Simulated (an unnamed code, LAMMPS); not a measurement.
**What do other settings change for aqueous Mg2+ and Br-, 5.4 mol of salt per kg of water at 330 K (168 atoms)?**

Density of this cell: 1.69 g/cm³. The cell holds 168 atoms: 51 O, 102 H, 5 Mg and 10 Br. Cell: a = 12.174 Å, b = 12.174 Å, c = 12.174 Å, α = 90.0°, β = 90.0°, γ = 90.0°. 51 H2O, 5 Mg2+, 10 Br- placed at random, at 1.69 g/cm³; overlaps pushed apart, then 10 ps at 420 K with divalent ions of Li, Roberts, Chakravorty and Merz (J. Chem. Theory Comput. 9, 2733 (2013)); Joung-Cheatham ions (J. Phys. Chem. B 112, 9020 (2008)); SPC/E water (Berendsen, Grigera and Straatsma, J. Phys. Chem. 91, 6269 (1987)). Snapshot after 20 ps at 330 K and fixed volume.

Geometry: as built.

Reference run: Kohn-Sham DFT, PBE+D3(BJ), PAW (set soft_2), plane waves (unnamed code), cutoff 420 eV, Γ point, gaussian smearing of 0.05 eV.

```
r.m.s. force component                           : 0.5412 eV/Å
pressure                                         : -1.499 GPa
gap (highest filled to lowest empty level) : 3.436 eV
SCF cycles                                       : 9
time                                             : 14 s on 8 threads of AMD EPYC 7R43, shared host
```

Variants, in no order:
A. dispersion off
B. k-mesh 2×2×2
C. functional LDA (no dispersion)
D. cutoff 350 eV

**Question.** Rank the variants by how far their forces lie from the reference's, least first.

B, A, D, C.

| variant | Δ force, r.m.s. (meV/Å) | share of r.m.s. force (%) |
| --- | --- | --- |
| B. k-mesh 2×2×2 | 1.57 | 0.290 |
| A. dispersion off | 3.47 | 0.641 |
| D. cutoff 350 eV | 8.75 | 1.62 |
| C. functional LDA (no dispersion) | 183 | 33.8 |

[Logs are printed without paths, hosts, clocks, repeated set-up lines and the standing remarks that a program may print on its own settings, such as how far it seeks lower states.]

[Hosts, paths, dates, database ids (printed as entryN), source tags and the programs' standing remarks are cut or masked in the printed files.]
